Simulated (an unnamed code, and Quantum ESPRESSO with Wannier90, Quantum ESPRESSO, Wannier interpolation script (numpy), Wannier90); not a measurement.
# Do two codes agree on the Hall response of MnAu?

The same cell of MnAu goes through two programs. Which numbers are robust?

Program: unnamed code, and Quantum ESPRESSO with Wannier90. Level of theory: PBE, plane waves, spinors with spin–orbit coupling; Wannier interpolation. Results are calculated unless marked as measured.

### 1. The structure

The structure is cubic, space group Pm-3m (No. 221). The conventional cell has a = 3.208 Å, b = 3.208 Å, c = 3.208 Å, α = 90.00°, β = 90.00°, γ = 90.00°. Mn has 8 Au at 2.78 Å nearest. Nearest to Au lie 8 Mn at 2.78 Å. Farther neighbours are not listed.

As a file:

```cif
data_structure
_symmetry_space_group_name_H-M 'Pm-3m'
_symmetry_Int_Tables_number 221
_cell_length_a 3.2078
_cell_length_b 3.2078
_cell_length_c 3.2078
_cell_angle_alpha 90.000
_cell_angle_beta 90.000
_cell_angle_gamma 90.000
_cell_volume 33.01
loop_
_atom_site_label
_atom_site_type_symbol
_atom_site_symmetry_multiplicity
_atom_site_Wyckoff_symbol
_atom_site_fract_x
_atom_site_fract_y
_atom_site_fract_z
_atom_site_occupancy
Mn1 Mn 1 b 0.50000 0.50000 0.50000 1
Au1 Au 1 a 0.00000 0.00000 0.00000 1
```

The cell is taken from the Materials Project. The cell comes from a database of computed structures and need not be a phase that has been made.

### 2. The state with spin–orbit coupling, the unnamed code

Anomalous and spin Hall currents need spin–orbit coupling here, so the states are spinors from the start. The run fixes the density and the energy scale for the windows of the Wannier step. With the coupling on, the direction of the moments lowers the symmetry and decides which components may be finite. A path through the zone is solved too, as a test for the model.

Starting order: parallel moments, majority spin along (0.00, 0.00, 1.00).

Input file input.yaml:

```yaml
crystal:
  lattice:
    - [3.20775807, 0.0, 0.0]
    - [0.0, 3.20775807, 0.0]
    - [0.0, 0.0, 3.20775807]
  atoms:
    - { symbol: Mn, position: [0.5, 0.5, 0.5], spin: 3.5, spin_axis: [0.0, 0.0, 1.0] }
    - { symbol: Au, position: [0.0, 0.0, 0.0] }
kpoints:
  mp_grid: { grid: [7, 7, 7] }
  band_path:
    path:
      - [0.0, 0.0, 0.0]
      - [0.0, 0.5, 0.0]
      - [0.5, 0.5, 0.0]
      - [0.0, 0.0, 0.0]
      - [0.5, 0.5, 0.5]
      - [0.0, 0.5, 0.0]
    npoints: 15
scf:
  occupations: { method: fermi_dirac, width: 0.05 }
  n_extra_bands: 20
  max_iter: 120
hamiltonian:
  xc: pbe
  pseudopotentials: { kind: nc_fr }
magnetization:
  noncollinear: true
  spin_orbit: true
basis:
  ecutwfc: 1040.0
output:
  write_bands: true
  eigenvalues: true
checkpoint:
  write: ck
```

Launch:

```bash
$ dft run input.yaml --threads 2 --pin off --max-ram 6144MiB --backend cpu --events-out ev --progress --plain --runs-dir out
```

Numbers of over 12 decimals in the logs are rounded to 6 here.

Log:

```text
Warning: basis.ecutwfc = 1040 eV is below the records' recommended 1306.14654 eV, and the density's cutoff is lower with it unless basis.ecutrho_ratio is high enough to keep the records' density cutoff: compare with a run at a higher cutoff
scf.n_extra_bands = 20 over 34 filled bands (N_el = 34.0): the run solves 54 bands
Engine: dft, aarch64-unknown-linux-gnu
Pseudopotentials: kind: nc_fr
[...]
k-point 0: bands = [... 30 lower, 15.7248, 15.8658, 15.9656, 18.5048, 18.5066, 19.4390, 19.4930, 19.5423, ... 16 higher]
  k-point 1: bands = [... 30 lower, 15.4505, 15.6790, 15.7527, 18.3539, 18.4912, 19.0623, 19.2094, 19.4166, ... 16 higher]
  k-point 2: bands = [... 30 lower, 15.1144, 15.2066, 15.4600, 17.8443, 17.9954, 18.3759, 18.6549, 18.8286, ... 16 higher]
  k-point 39: bands = [... 30 lower, 15.3461, 15.6700, 16.5600, 16.7628, 19.7559, 19.7567, 19.7978, 21.0631, ... 16 higher]
[key lines of the parts left out:]
SCF converged after 12 iterations
Magnetization: |M| = 4.3100 μB,  M = (-0.0000, -0.0000, +4.3100) μB
Free energy (F): -6982.771656 eV
Fermi energy:    17.538237 eV
```

It took 58 s on 2 threads of Arm Neoverse V2, shared host; peak memory 0.71 GiB.

This step gave:

* Fermi energy: 17.54 eV
* magnetization: 4.310 μB

The run ends ferromagnetic, in the typed pattern.

The cutoff lies under the one recommended for these potentials, to save time; total energies need not be converged at it.

### 3. The Wannier set

The dense sums are done on a tight-binding model made from this coarse mesh. The frozen window covers the Fermi energy, where the model has to be best; the outer window reaches high to give the trial orbitals states to project on.

Trial orbitals: Mn 4s, Mn 4p, Mn 3d, Au 6s, Au 6p and Au 5d (36 spinor functions). The windows are counted from the Fermi energy of the run before: outer to 38.4 eV above it, frozen to 3.0 eV.

input.yaml, the sections that differ from step 2:

```yaml
kpoints:
  mp_grid: { grid: [7, 7, 7] }
checkpoint:
  read: ck
  post_process_only: true
output:
  wannier:
    kmesh: [4, 4, 4]
    projections:
      - { species: Mn, l: s, shell: 4 }
      - { species: Mn, l: p, shell: 4 }
      - { species: Mn, l: d, shell: 3 }
      - { species: Au, l: s, shell: 6 }
      - { species: Au, l: p, shell: 6 }
      - { species: Au, l: d, shell: 5 }
    seedname: w
    disentanglement: { window: [8.08, 55.92], frozen_window: [8.08, 20.54] }
# crystal, scf, hamiltonian, magnetization, basis: as in step 2
```

Log:

```text
[...]
Mn: the file doesn't list 4p, so it is added from the neutral free atom
Au: the file doesn't list 6p, so it is added from the neutral free atom
[...]
Crystal: 2 atoms, lattice volume = 33.007 Å³
Basis set: ecut = 1040 eV, 2517 PW (Γ)
Bands: 54, of which v1, the nominal top of the filled ones, is band 34 counted from 1 (33 counted from 0)
Symmetry: 8 space group operations + 8 with time reversal
[...]
--- Band table (eV; the first three rows and the last of 40) ---
  k-point 0: bands = [... 30 lower, 15.7248, 15.8658, 15.9656, 18.5048, 18.5066, 19.4390, 19.4930, 19.5423, ... 16 higher]
  k-point 1: bands = [... 30 lower, 15.4505, 15.6790, 15.7527, 18.3539, 18.4912, 19.0623, 19.2094, 19.4166, ... 16 higher]
  k-point 2: bands = [... 30 lower, 15.1144, 15.2066, 15.4600, 17.8443, 17.9954, 18.3759, 18.6549, 18.8286, ... 16 higher]
  k-point 39: bands = [... 30 lower, 15.3461, 15.6700, 16.5600, 16.7628, 19.7559, 19.7567, 19.7978, 21.0631, ... 16 higher]
[key lines of the parts left out:]
Magnetization: |M| = 4.3100 μB,  M = (-0.0000, +0.0000, +4.3100) μB
Free energy (F): -6982.771656 eV
Fermi energy:    17.538237 eV
```

Run time: 1.9 min. Hardware: 2 threads; peak memory 1 GiB; 3.8 min of CPU time.

The run warns that some states missed the solver's threshold; the test on the path below shows whether that reached the model.

The run wrote the overlaps, projections and energies for the next step.

### 4. Sums over the zone

Now the model is summed over the zone. Several meshes show the convergence; the finer ones use the symmetry of the state to skip equivalent points.

A script picks the subspace from the projections, lowers the spread by a short descent, and takes spin and orbital operators from the orthonormalised projections. Pairs of states closer than 0.02 eV are damped in the spin and orbital sums (the key broadening serves the optics alone). Meshes are rounded to multiples of the Wannier mesh, and the results are averaged over the point group, which imposes its zeros and equalities. The tops of the windows are set anew from the energies on the Wannier mesh. The key l_leaves_out drops the listed p shells from the orbital operator. Vectors are given as (σ_yz, σ_zx, σ_xy). The axis is that of the majority spin, which the programs print as a positive magnetization (up less down electrons); the magnetic moment of electrons points against their spin, so papers that count along it give the other sign.

Input file berry.in:

```
seed = w
model = projections
fermi_energy = 17.53824
temperature = 300
threads = 2
electrons = 18
moments = -0.000 0.000 3.770  -0.000 0.000 0.159
meshes = 20 20 20  44 44 44  64 64 64
reduce_mesh = true
outer_window = 8.08 55.73
frozen_window = 8.08 20.54
subspace_iterations = 15
spread_steps = 150
start = atomic
l_leaves_out = 2 5  # p shells of the metals
broadening = 0.1
plane = -0.0 -0.5 -0.5  0 1 0  0 0 1
plane_points = 61
node_window = 0.2
node_mesh = 14
tight_binding_limit = true
bands_file = bands.tsv
path = 0 0 0  0 0.5 0  0.5 0.5 0  0 0 0  0.5 0.5 0.5  0 0.5 0
check_window = 1.5
```

Launch:

```bash
$ python berry.py berry.in
```

Log:

```text
Wannier interpolation of Berry-phase quantities

 bands 89, functions 36, k-points 64 (4 4 4), neighbours 6
 states in the outer window: 64 to 72; frozen: 20 to 25
 subspace: Omega_I = 25.3598 A^2 after 15 iterations; least singular value of the projections 8.34e-02; spread descent 30 steps; share on the trial orbitals 0.9874
 total spread 41.2767 A^2
   n      centre (A)                     spread (A^2)
   1    1.6039    1.6039    1.6039     1.4802
   2    1.6039    1.6039    1.6039     1.4753
   3    1.6039    1.6039    1.6039     1.7284
   4    1.6039    1.6039    1.6039     1.8356
   5    1.6039    1.6039    1.6039     1.7284
   6    1.6039    1.6039    1.6039     1.8358
[...]
sums are averaged over 16 operations of the point group (8 with time reversal)
 Fermi level of the model for 18 electrons at 300 K: 17.5571 eV (+19 meV from the typed one)

 bands on the path within 1.5 eV of the Fermi level: miss against the run's own, r.m.s. 22.5 meV, largest 252 meV (570 levels)
 model ready after 10 s

 anomalous Hall conductivity at the Fermi level (S/cm)
   mesh            T = 0: yz          zx          xy    |  T: yz          zx          xy       seconds   points summed
   20   20   20          0.0         0.0      -344.8  |         0.0         0.0      -208.8       9.6      8000
   44   44   44          0.0         0.0      -223.2  |         0.0         0.0      -209.4       9.6      8064
   64   64   64          0.0         0.0      -222.3  |         0.0         0.0      -223.4      30.6     25920
 mesh 20 20 20: spin Hall z:xy x:yz y:zx     106.8     356.0    -139.5; orbital     934.3    1022.3     950.5; Nernst   0.000   0.000  -2.080
 mesh 44 44 44: spin Hall z:xy x:yz y:zx     101.7     190.3    -100.2; orbital     935.9    1028.3     973.7; Nernst   0.000   0.000  -0.707
 mesh 64 64 64: spin Hall z:xy x:yz y:zx      99.8     210.3    -139.1; orbital     941.1    1000.6     952.7; Nernst   0.000   0.000  -0.164
 without the off-diagonal position elements, mesh 44 44 44, at T:         0.0         0.0      -193.6
 largest part removed by the averaging on the shifted mesh 20 20 20 (noise of model and mesh): ahc 89, shc 117, ohc 22

 at the Fermi level, T = 300 K: states below 17.999, density of states 1.062 /eV a cell
 anomalous Nernst conductivity yz zx xy (A/(m K)):     0.000     0.000    -0.164
 plasma energies xx yy zz (eV):    6.796    6.796    6.836
 spin moment of the model (muB):    0.000    0.000    4.184
 orbital moment about the atoms (muB):   0.0000   0.0000   0.0227
 spin Hall conductivity ((hbar/e) S/cm); rows current, columns field
   x         0.0        0.0        0.0
             0.0        0.0      210.3
             0.0      139.1        0.0
   y         0.0        0.0     -210.3
             0.0        0.0        0.0
          -139.1        0.0        0.0
   z         0.0       99.8        0.0
           -99.8        0.0        0.0
             0.0        0.0        0.0
 orbital (atom-centred) Hall conductivity ((hbar/e) S/cm); rows current, columns field
   x         0.0        0.0        0.0
             0.0        0.0     1000.6
             0.0     -952.7        0.0
   y         0.0        0.0    -1000.6
             0.0        0.0        0.0
           952.7        0.0        0.0
   z         0.0      941.1        0.0
          -941.1        0.0        0.0
             0.0        0.0        0.0
[...]
curvature map on 61 x 61 points: largest |Omega| x y z (A^2)        0.0       23.4       37.0

 touching points of neighbouring bands within 0.2 eV: 18 found (4 s; the search isn't exhaustive)
    k (fractional)              lower band  E-EF (eV)  Chern number
   0.3819   0.3819   0.2555       18      -0.097 line or unresolved
   0.3368   0.3368   0.3556       18      -0.058 line or unresolved
  -0.2685  -0.2757   0.5000       18       0.177 line or unresolved
  -0.4134  -0.3998   0.0000       19      -0.024 line or unresolved
   0.3368   0.3368  -0.3556       18      -0.058 line or unresolved
  -0.3819   0.3819   0.2555       18      -0.097 line or unresolved
   0.3819  -0.3819   0.2555       18      -0.097 line or unresolved
   0.3368  -0.3368   0.3556       18      -0.058 line or unresolved
  -0.3368   0.3368   0.3556       18      -0.058 line or unresolved
  -0.3819  -0.3819  -0.2555       18      -0.097 line or unresolved
   0.3626   0.1650  -0.5000       18       0.011 line or unresolved
   0.1650   0.3626  -0.5000       18       0.011 line or unresolved
  -0.3368  -0.3368  -0.3556       18      -0.058 line or unresolved
   0.3819   0.3819  -0.2555       18      -0.097 line or unresolved
  -0.4128   0.3856   0.0000       19       0.055 line or unresolved
   0.3856  -0.4128   0.0000       19       0.055 line or unresolved
  -0.3487  -0.1835  -0.5000       18       0.066 line or unresolved
  -0.1835  -0.3487  -0.5000       18       0.066 line or unresolved

 done after 73 s
```

Elapsed: 74 s, on 2 threads; peak memory 0.33 GiB; 2.2 min of CPU time.

The model follows the run's bands within 1.5 eV of the Fermi energy to 22 meV r.m.s. and 252 meV at worst, inside the 50 and 400 meV that were set as limits.

On the meshes from coarse to fine the Hall conductivity along the spin axis at 300 K reads -209, -209 and -223 S/cm. The last step changes it by about 6 %.

On the meshes from coarse to fine the spin Hall component z:xy at 300 K reads 107, 102 and 100 (hbar/e) S/cm. The last step changes it by about 2 %, so at the Fermi energy the sum has settled for this model.

T = 300 K, mesh [64, 64, 64]. Table of anomalous Hall conductivity, xy by shift of the Fermi energy, zero at the neutral filling:

shift of the Fermi energy (eV), anomalous Hall conductivity, xy (S/cm) and a bar from the least value:
```
    -1.50        240 ######################
    -1.40        467 ##############################
    -1.35        471 ##############################
    -1.25        415 ############################
    -1.20        320 #########################
    -1.10         25 ###############
    -1.00          3 ##############
    -0.95        -35 #############
    -0.85       -148 #########
    -0.75       -232 #######
    -0.70       -246 ######
    -0.60       -286 #####
    -0.55       -328 ###
    -0.45       -367 ##
    -0.35       -414 #
    -0.30       -404 #
    -0.20       -339 ###
    -0.10       -303 ####
    -0.05       -232 #######
     0.00       -223 #######
     0.05       -196 ########
     0.10       -134 ##########
     0.20        -96 ###########
     0.30       -287 #####
     0.35       -308 ####
     0.45       -250 ######
     0.55       -364 ##
     0.60       -376 ##
     0.70       -354 ###
     0.75       -431 
     0.85       -221 #######
     0.95         36 ################
     1.00        131 ###################
     1.10        211 #####################
     1.20        169 ####################
     1.25        156 ####################
     1.35        295 ########################
     1.40        230 ######################
     1.50        -52 #############
```

T = 300 K, mesh [64, 64, 64]. The spin Hall conductivity, z:xy by shift of the Fermi energy, zero at the neutral filling:

| shift of the Fermi energy (eV) | spin Hall conductivity, z:xy ((hbar/e) S/cm) |
| --- | --- |
| -1.50 | 517 |
| -1.40 | 468 |
| -1.35 | 453 |
| -1.25 | 413 |
| -1.20 | 390 |
| -1.10 | 397 |
| -1.00 | 437 |
| -0.95 | 434 |
| -0.85 | 399 |
| -0.75 | 356 |
| -0.70 | 330 |
| -0.60 | 281 |
| -0.55 | 258 |
| -0.45 | 210 |
| -0.35 | 168 |
| -0.30 | 160 |
| -0.20 | 136 |
| -0.10 | 115 |
| -0.05 | 98.4 |
| 0.00 | 99.8 |
| 0.05 | 107 |
| 0.10 | 115 |
| 0.20 | 179 |
| 0.30 | 265 |
| 0.35 | 285 |
| 0.45 | 286 |
| 0.55 | 237 |
| 0.60 | 202 |
| 0.70 | 58.8 |
| 0.75 | -37 |
| 0.85 | -67 |
| 0.95 | -27.8 |
| 1.00 | 7.1 |
| 1.10 | 55.2 |
| 1.20 | 26.1 |
| 1.25 | 7.5 |
| 1.35 | -3.2 |
| 1.40 | 5.9 |
| 1.50 | -0.4 |

### 5. The state with spin–orbit coupling, Quantum ESPRESSO

The second program starts from the same cell and the same pattern of moments (typed as fractions of the valence charge, somewhat larger).

Starting order: parallel moments, majority spin along (0.00, 0.00, 1.00).

Input file scf.in:

```
&control
  calculation = 'scf', prefix = 'w', outdir = './tmp', pseudo_dir = './pseudo'
/
&system
  ibrav = 0, nat = 2, ntyp = 2
  ecutwfc = 82
  occupations = 'smearing', smearing = 'fd', degauss = 0.003675
  nbnd = 55
  noncolin = .true., lspinorb = .true.
  starting_magnetization(1) = 0.350, angle1(1) = 0.0000, angle2(1) = 0.0000
/
&electrons
  conv_thr = 1e-09, mixing_beta = 0.4, mixing_mode = 'plain', electron_maxstep = 100
/
CELL_PARAMETERS angstrom
 3.20775807 0.00000000 0.00000000
 0.00000000 3.20775807 0.00000000
 0.00000000 0.00000000 3.20775807
ATOMIC_SPECIES
 Mn 1.0 Mn.upf
 Au 1.0 Au.upf
ATOMIC_POSITIONS crystal
 Mn 0.50000000 0.50000000 0.50000000
 Au 0.00000000 0.00000000 0.00000000
K_POINTS automatic
 7 7 7 0 0 0
```

Launch:

```bash
$ OMP_NUM_THREADS=1 mpirun -n 2 pw.x -nk 2 -in scf.in > scf.out
```

Log:

```text
[excerpt: banner, timings and solver notes left out]
Program PWSCF v.7.5 starts
     bravais-lattice index     =            0
     lattice parameter (alat)  =       6.0618  a.u.
     unit-cell volume          =     222.7416 (a.u.)^3
     number of atoms/cell      =            2
     number of atomic types    =            2
     number of electrons       =        34.00
     number of Kohn-Sham states=           55
[...]
Called by *egterg:
     Called by h_psi:
     General routines
     Parallel routines
=------------------------------------------------------------------------------=
   JOB DONE.
=------------------------------------------------------------------------------=
=------------------------------------------------------------------------------=
   JOB DONE.
=------------------------------------------------------------------------------=
[key lines of the parts left out:]
total magnetization       =     0.00    -0.00     4.31 Bohr mag/cell
!    total energy              =    -513.22831842 Ry
the Fermi energy is    17.5386 ev
convergence has been achieved in  11 iterations
```

Numbers from this step:

```
Fermi energy           : 17.54 eV
magnetization          : 0, 0, 4.31 μB
absolute magnetization : 4.42 μB
```

The run ends ferromagnetic, in the typed pattern.

### 6. Non-self-consistent run

This interface needs every point of a uniform mesh, without symmetry, and many empty states for the outer window.

Input file nscf.in:

```
&control
  calculation = 'nscf', prefix = 'w', outdir = './tmp', pseudo_dir = './pseudo', verbosity = 'low'
/
&system
  ibrav = 0, nat = 2, ntyp = 2
  ecutwfc = 82
  occupations = 'smearing', smearing = 'fd', degauss = 0.003675
  nbnd = 90
  noncolin = .true., lspinorb = .true.
  starting_magnetization(1) = 0.350, angle1(1) = 0.0000, angle2(1) = 0.0000
  nosym = .true., noinv = .true.
/
&electrons
  conv_thr = 1e-09, mixing_beta = 0.4, mixing_mode = 'plain', electron_maxstep = 100, diago_full_acc = .true.
/
CELL_PARAMETERS angstrom
 3.20775807 0.00000000 0.00000000
 0.00000000 3.20775807 0.00000000
 0.00000000 0.00000000 3.20775807
ATOMIC_SPECIES
 Mn 1.0 Mn.upf
 Au 1.0 Au.upf
ATOMIC_POSITIONS crystal
 Mn 0.50000000 0.50000000 0.50000000
 Au 0.00000000 0.00000000 0.00000000
K_POINTS crystal
64
 0.0000000000 0.0000000000 0.0000000000 0.01562500
 0.0000000000 0.0000000000 0.2500000000 0.01562500
 0.0000000000 0.0000000000 0.5000000000 0.01562500
 ... (the rest of the uniform mesh)
```

Launch:

```bash
$ OMP_NUM_THREADS=1 mpirun -n 2 pw.x -nk 2 -in nscf.in > nscf.out
```

Log:

```text
[excerpt: banner, timings and solver notes left out]
[banner, memory and clock lines left out]
     bravais-lattice index     =            0
     lattice parameter (alat)  =       6.0618  a.u.
     unit-cell volume          =     222.7416 (a.u.)^3
     number of atoms/cell      =            2
     number of atomic types    =            2
     number of electrons       =        34.00
     number of Kohn-Sham states=           90
     kinetic-energy cutoff     =      82.0000  Ry
     charge density cutoff     =     328.0000  Ry
[...]
37.6809  37.7901  40.5654  41.4258  43.0152  43.1116  43.6169  43.7866
    43.8782  43.9096  44.5427  44.8434  45.4993  45.9646  46.7844  47.4616
    49.9956  50.0547  50.5136  50.5550  54.1366  54.3683  54.9091  55.2007
    56.4285  56.5175  57.1707  57.1778  58.0070  58.0237  58.3296  58.4563
    58.6045  58.9773
     the Fermi energy is    17.7199 ev
     (compare with:    17.5386 eV, computed in scf)
     XML data file, pseudopotentials, collected wavefunctions
```

(Part 1 of 2 ends here.)

[Logs and program files are shortened in this print: banners, set-up blocks, solver, clock and traceback lines can be left out without a mark of their own.]

[Logs are printed without paths, hosts, clocks, repeated set-up lines and the standing remarks that a program may print on its own settings, such as how far it seeks lower states.]

[Hosts, paths, dates, database ids (printed as entryN), source tags and the programs' standing remarks are cut or masked in the printed files.]

[Where a cell is said to come from a database of computed structures, the database is the Materials Project.]

[Lattice constants of own cells that a recipe calls measured were typed without a cited source.]
